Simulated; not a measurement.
# How Be2C absorbs and reflects light, part 2 of 2

Aim: the dielectric function of Be2C, and the optical constants that follow from it. The cell comes from an older database entry, whose edges can differ from later determinations, mostly by under a per cent.

DFT, PBE, plane-wave PAW, default files, scalar-relativistic, independent-particle optical response without local fields.

So far. Step 2 (Ground state and bands): There is a gap, 1.17 eV on the path, so no carriers' term is needed. The cell is left with a pressure of -0.2 GPa, as it stands unrelaxed at this level.

The database entry behind the starting cell differs from later determinations by our own check (0.1 to 0.3 % short, probably kX units), so it need not match the best structure at ambient conditions.

**3. Spectrum**

The spectrum is a sum over vertical transitions between filled and empty bands at the fixed density, so many empty bands are needed.

This step: DFT, PBE, plane-wave PAW, default files, scalar-relativistic, independent-particle optical response without local fields.

input.yaml reads:

```yaml
crystal:
  lattice:
    - [0.0, 2.165, 2.165]
    - [2.165, 0.0, 2.165]
    - [2.165, 2.165, 0.0]
  atoms:
    - { symbol: C, position: [0.0, 0.0, 0.0] }
    - { symbol: Be, position: [0.75, 0.75, 0.75] }
    - { symbol: Be, position: [0.25, 0.25, 0.25] }
kpoints:
  mp_grid: { grid: [9, 9, 9] }
scf:
  occupations: { method: fixed }
hamiltonian:
  xc: pbe
  pseudopotentials: { kind: paw }
output:
  optics:
    e_range: [0, 22]
    de: 0.05
    sigma: 0.15
    nscf_kmesh: { grid: [12, 12, 12] }
    bands: { spectra_wanted_up_to: 22 }
```

Launch:

```console
$ dft run input.yaml --threads 4 --pin off --max-ram 8192MiB --backend cpu --events-out ev --progress --plain --runs-dir out
```

Numbers of over 12 decimals in the logs are rounded to 6 here.

The log of the run:

```text
[...]
Crystal: 3 atoms, lattice volume = 20.296 Å³
Basis set: ecut = 420 eV, 411 PW (Γ)
Bands: 8, of which v1, the nominal top of the filled ones, is band 4 counted from 1 (3 counted from 0)
Symmetry: 48 space group operations
[...]
k-points: 35 of 729
[...]
SCF iter   1: F=—  HF=-437.171922 eV  |F-HF|=—  |Δ(HF+E_count)|=         —  Δρ=6.53e-4  dr2=1.83e-5  ethr=1.77e-3  ⟨swp⟩=4.4  Hψ=1865  notcnv=0  defer=38
[...]
SCF iter   7: F=-437.172134 eV  HF=-437.172134 eV  |F-HF|=3.01e-12  |Δ(HF+E_count)|=  1.26e-10  Δρ=1.50e-7  dr2=4.57e-12  ethr=1.00e-12  ⟨swp⟩=2.0  Hψ=1126  notcnv=0
SCF 1 converged in 7 iterations: F = -437.172134 eV  dr2 = 4.57e-12
[...]
NSCF: frozen V_eff on 72 k-points
[...]
output.optics: what the bands over the 19 summed would add to eps1, eps2 and the energy-loss function is held between a lower and an upper bound (6 Lanczos steps). eps1, eps2 and their loss function (loss_summed_bands) are given on every row as the summed bands alone make them. Along an axis, on a row where the two bounds hold the loss function to about 1 % of the greater of itself and 0.5 % of |1/eps|, its cell (loss_completed) is given, with the completed eps1 and eps2 that it is formed of (a cell that is left empty reads nan in the table and null in the record). The two bounds hold it so along every axis on all 441 rows up to 22.000 eV. [rest of the remark cut]
SCF converged after 7 iterations
Free energy (F): -437.172134 eV
[...]
Internal energy: -437.172134 eV  (E = F + TS)
E sigma→0 (E₀):  -437.172134 eV
Fermi energy:    9.578859 eV
[...]
--- Band table (eV; the first three rows and the last of 35) ---
[...]
```

Run time: 1.7 s. Hardware: 4 threads of AMD EPYC 9R45, shared host; peak memory 0.51 GiB.

Numbers from this step:

```
electronic dielectric constant ε∞, mean over x, y and z (by symmetry where fewer were run) : 7.246
absorption onset, first axis (α over 10⁴ cm⁻¹, or the direct gap if that lies higher)      : 4.135 eV
main peak of Im epsilon, first axis                                                        : 7.374 eV
least direct gap on the mesh                                                               : 4.135 eV
bands summed                                                                               : 19
spectra valid up to                                                                        : 35.38 eV
program's estimate of the k-sum error in Im epsilon                                        : 0.08 %
electrons in the f-sum                                                                     : 7.318
```

Table of Im ε, any direction by photon energy; read off at these points:

```
photon energy (eV)  Im ε, any direction
              3.50                    0
              4.00               0.0738
              4.50                 2.00
              5.00                 2.85
              5.50                 3.50
              6.00                 5.58
              6.50                 9.97
              7.00                 23.2
              7.35                 34.2
              7.50                 30.4
              8.00                 14.9
              8.50                 10.7
              9.00                 8.76
              9.50                 6.87
             10.00                 5.74
             10.50                 5.27
             11.00                 4.31
             11.50                 3.50
             12.00                 2.85
             12.50                 2.38
             13.00                 2.04
             13.50                 1.65
             14.00                 1.41
             14.50                 1.24
             15.00                 1.09
             15.50                0.952
             16.00                0.784
             16.50                0.697
             17.00                0.634
             17.50                0.553
             18.00                0.482
             18.50                0.455
             19.00                0.360
             19.50                0.329
             20.00                0.304
             20.50                0.283
             21.00                0.266
             21.50                0.269
             22.00                0.277
```

The Re ε, any direction by photon energy:

```
photon energy (eV)  Re ε, any direction
                 0                 7.25
                 1                 7.36
                 2                 7.75
                 3                 8.56
                 4                 10.7
                 5                 12.0
                 6                 16.1
                 7                 18.3
                 8                -6.94
                 9                -5.32
                10                -4.20
                11                -3.92
                12                -3.35
                13                -2.71
                14                -2.11
                15                -1.65
                16                -1.31
                17               -0.984
                18               -0.717
                19               -0.532
                20               -0.288
                21               -0.104
                22               0.0812
```

Reflectivity at normal incidence, any direction against photon energy; read off at these points:

photon energy (eV), reflectivity at normal incidence, any direction (%) and a bar from the least value:
```
      0.0       21.0 #
      1.0       21.3 #
      2.0       22.2 ##
      3.0       24.1 ###
      4.0       28.3 ######
      5.0       31.4 ########
      6.0       37.8 ############
      7.0       51.5 ######################
      7.6       63.7 ##############################
      8.0       60.0 ###########################
      9.0       56.4 #########################
     10.0       54.2 #######################
     11.0       55.5 ########################
     12.0       57.7 ##########################
     13.0       58.0 ##########################
     13.4       59.2 ###########################
     14.0       58.6 ###########################
     15.0       57.2 ##########################
     16.0       58.7 ###########################
     17.0       56.1 #########################
     18.0       54.9 ########################
     19.0       55.6 ########################
     20.0       47.0 ###################
     21.0       36.2 ###########
     22.0       19.9
```

Table of loss function −Im 1/ε at q → 0, any direction by energy loss; read off at these points:

```
energy loss (eV)  loss function −Im 1/ε at q → 0, any direction
            3.50                                              0
            4.00                                         6.4e-4
            4.50                                         0.0141
            5.00                                         0.0186
            5.50                                         0.0189
            6.00                                         0.0192
            6.50                                         0.0220
            7.00                                         0.0266
            7.50                                         0.0319
            8.00                                         0.0552
            8.50                                         0.0721
            9.00                                         0.0834
            9.50                                         0.0971
           10.00                                          0.113
           10.50                                          0.122
           11.00                                          0.127
           11.50                                          0.132
           12.00                                          0.147
           12.50                                          0.165
           13.00                                          0.177
           13.50                                          0.192
           14.00                                          0.218
           14.50                                          0.250
           15.00                                          0.279
           15.50                                          0.299
           16.00                                          0.336
           16.50                                          0.403
           17.00                                          0.463
           17.50                                          0.533
           18.00                                          0.646
           18.50                                          0.780
           19.00                                          0.871
           19.50                                           1.29
           20.00                                           1.73
           20.50                                           2.41
           21.00                                           3.26
           21.40                                           3.72
           21.50                                           3.72
           22.00                                           3.32
```

The refractive index n and extinction k by photon energy:

```
photon energy (eV)      n       k
               0.0   2.69       0
               0.5   2.70       0
               1.0   2.71       0
               1.5   2.74       0
               2.0   2.78       0
               2.5   2.84       0
               3.0   2.93       0
               3.5   3.05       0
               4.0   3.27  0.0113
               4.5   3.44   0.291
               5.0   3.49   0.407
               5.5   3.66   0.479
               6.0   4.07   0.686
               6.5   4.48    1.11
               7.0   4.89    2.37
               7.5   3.58    4.25
               8.0   2.18    3.42
               8.5   1.79    3.00
               9.0   1.57    2.79
               9.5   1.33    2.58
              10.0   1.21    2.38
              10.5   1.15    2.29
              11.0  0.977    2.21
              11.5  0.827    2.11
              12.0  0.723    1.97
              12.5  0.647    1.84
              13.0  0.585    1.75
              13.5  0.504    1.64
              14.0  0.462    1.53
              14.5  0.434    1.43
              15.0  0.406    1.35
              15.5  0.371    1.28
              16.0  0.329    1.19
              16.5  0.316    1.10
              17.0  0.305    1.04
              17.5  0.285   0.968
              18.0  0.271   0.889
              18.5  0.274   0.830
              19.0  0.235   0.766
              19.5  0.247   0.666
              20.0  0.256   0.595
              20.5  0.274   0.517
              21.0  0.301   0.442
              21.5  0.360   0.373
              22.0  0.430   0.322
```

From ε follow the optical constants at some laser and lamp lines:

```
wavelength (nm)     n      k  R (%)        1/α
           1064  2.72  0.000   21.4  over 1 mm
            633  2.78  0.000   22.2  over 1 mm
            450  2.88  0.000   23.5  over 1 mm
            405  2.94  0.000   24.2  over 1 mm
            365  3.02  0.000   25.2  over 1 mm
            308  3.29  0.019   28.5     1.3 µm
            193  4.39  1.034   41.7      15 nm
```

Rows near the edge hang on the gap, which this functional as a rule makes too small, and phonon-assisted absorption is left out.

Through 1 µm of it, D65 light comes out colourless, dimmed by reflection (x = 0.315, y = 0.331; 63 % transmitted).

The f-sum over the summed bands holds 7.3 of the cell's 8 electrons outside the frozen cores. Up to 22 eV the strength has a mean oscillator energy of 8.4 eV, close to the main peak.

**4. Static response with local fields**

Perturbation theory gives the static response with local fields and the functional's kernel, and it needs no empty bands.

This step: DFT, PBE, plane-wave PAW, default files, scalar-relativistic, static field response by perturbation theory with local fields.

input.yaml, the sections that differ from step 3:

```yaml
dielectric: {}
# crystal, kpoints, scf, hamiltonian: as in step 3
# output: removed
```

The log of the run:

```text
[...]
Crystal: 3 atoms, lattice volume = 20.296 Å³
Basis set: ecut = 420 eV, 411 PW (Γ), exchange–correlation on 48×48×48 points (8 copies of the dense FFT grid, shifted against one another)
Bands: 8, of which v1, the nominal top of the filled ones, is band 4 counted from 1 (3 counted from 0)
Symmetry: 48 space group operations
k-points: 75 of 729 (irreducible under 8 space group operations, time reversal used)
[...]
SCF iter   1: F=—  HF=-437.171923 eV  |F-HF|=—  |Δ(HF+E_count)|=         —  Δρ=6.53e-4  dr2=1.83e-5  ethr=1.77e-3  ⟨swp⟩=4.5  Hψ=4023  notcnv=0  defer=77
[...]
SCF iter   7: F=-437.172138 eV  HF=-437.172138 eV  |F-HF|=3.30e-12  |Δ(HF+E_count)|=  1.28e-10  Δρ=1.50e-7  dr2=4.57e-12  ethr=1.25e-12  ⟨swp⟩=2.6  Hψ=1746  notcnv=0
SCF 1 converged in 7 iterations: F = -437.172138 eV  dr2 = 4.57e-12
[...]
DFPT response loops at Γ: preconditioner auto → none (the input reference at scf.mixing.eps_inf says where Resta's filter doesn't serve); β = 0.50; Broyden in place of MSR1
── the response to a field inside a basis, on 10×10×10 k-points: an SCF that follows is theirs, and a resumed run solves both again ──
Bands: 5, of which v1, the nominal top of the filled ones, is band 4 counted from 1 (3 counted from 0)
k-points: 110 of 1000 (irreducible under 12 space group operations)
[...]
Eigensolver: Dense (110 Hₖ)
SCF iter   1: F=—  HF=-437.173492 eV  |F-HF|=—  |Δ(HF+E_count)|=         —  Δρ=3.58e-4  dr2=3.88e-6  ethr=1.00e-1
[...]
SCF iter   4: F=-437.173499 eV  HF=-437.173499 eV  |F-HF|=4.25e-10  |Δ(HF+E_count)|=   2.25e-8  Δρ=3.53e-6  dr2=8.24e-10  ethr=2.31e-9
SCF 1 converged in 4 iterations: F = -437.173499 eV  dr2 = 8.24e-10
[...]
SCF converged after 7 iterations
Free energy (F): -437.172138 eV
[...]
Internal energy: -437.172138 eV  (E = F + TS)
E sigma→0 (E₀):  -437.172138 eV
Fermi energy:    9.578836 eV
[...]
--- Band table (eV; the first three rows and the last of 75) ---
[...]
--- Dielectric response (ions clamped): 3 representative field directions + reference, inside a basis on a mesh of 1000 k-points (Σ response iterations 12) ---
  ε∞ (high-frequency dielectric tensor):
        6.981469     0.000000     0.000000
        0.000000     6.981469     0.000000
        0.000000     0.000000     6.981469
  Born effective charges Z* (e; rows j = field, columns β = displacement):
    site 0:
        -3.08163    0.00000   -0.00000
        -0.00000   -3.08163   -0.00000
        -0.00000   -0.00000   -3.08163
    site 1:
         1.54082   -0.00000    0.00000
         0.00000    1.54082    0.00000
        -0.00000    0.00000    1.54082
    site 2:
         1.54082   -0.00000    0.00000
         0.00000    1.54082    0.00000
         0.00000    0.00000    1.54082
  Z* charge neutrality: 1.075e-3 e pre-enforcement
  solved inside a basis spanned on kpoints, on 10×10×10 k-points, its susceptibility summed on 14×14×14: ε∞ is read to err by 2.1e-2, Z* by 1.1e-2 e (field_mesh: kpoints solves on kpoints); Z* is corrected for what the basis lacks
```

Elapsed: 2.8 s, on 4 threads; peak memory 0.45 GiB; 9.3 s of CPU time.

Numbers from this step:

```
electronic dielectric constant ε∞, mean over x, y and z (by symmetry where fewer were run) : 6.981
```

ε∞ with local fields:

```
6.98 0.00 0.00
0.00 6.98 0.00
0.00 0.00 6.98
```

Diagonal elements. Born, by row:

```
atom  Z*xx (e)  Z*yy (e)  Z*zz (e)
  C1    -3.082    -3.082    -3.082
 Be2     1.541     1.541     1.541
 Be3     1.541     1.541     1.541
```

Mean Born charges are C -3.08 and Be +1.54, against formal valences of -4 and +2. They fall short of the ionic values, as in covalent bonds.

**5. Outcome**

```yaml
gap_on_the_path: 1.17 eV
least_direct_gap_on_the_path: 4.14 eV
electronic_dielectric_constant_eps_infinity_mean_over_x_y_and_z_by_symmetry_where_fewer_were_run_independent_particles: 7.25
absorption_onset_first_axis_alpha_over_1e4_cm_minus1_or_the_direct_gap_if_that_lies_higher: 4.14 eV
main_peak_of_im_epsilon_first_axis: 7.37 eV
electronic_dielectric_constant_eps_infinity_mean_over_x_y_and_z_by_symmetry_where_fewer_were_run_static_response_with_local_fields: 6.98
```

In words: At this level (PBE, independent particles) Be2C has ε∞ = 7.25 (6.98 with local fields) and n = 2.71 at 1550 nm; absorption sets in near 4.1 eV, and Im ε peaks at 7.4 eV. The gap is indirect (1.17 eV), so absorption without phonons can begin only at the direct gap of 4.14 eV. Lines 0.15 eV wide carry a tail of absorption under the direct gap, past the threshold already at 4.05 eV. Absorption passes 10⁴ cm⁻¹ from the direct gap on, 4.14 eV, in the ultraviolet, so the visible is passed, but for phonon-assisted absorption over the indirect gap, which is left out. The f-sum over the summed bands holds 7.3 of the cell's 8 electrons outside the frozen cores. Up to 22 eV the strength has a mean oscillator energy of 8.4 eV, close to the main peak. Through 1 µm of it, D65 light comes out colourless, dimmed by reflection (x = 0.315, y = 0.331; 63 % transmitted). With local fields and the functional's kernel the static response is 6.98 against 7.25 for independent particles (-4 %). In the base spectrum excitons and phonon-assisted transitions are missing, and so are local fields; PBE gaps are as a rule too small, which pulls the onset down and ε∞ up. In the base run ε includes the program's bounded estimate of what the bands above those summed add.

[Logs are printed without paths, hosts, clocks, repeated set-up lines and the standing remarks that a program may print on its own settings, such as how far it seeks lower states.]

[Hosts, paths, dates, database ids (printed as entryN), source tags and the programs' standing remarks are cut or masked in the printed files.]
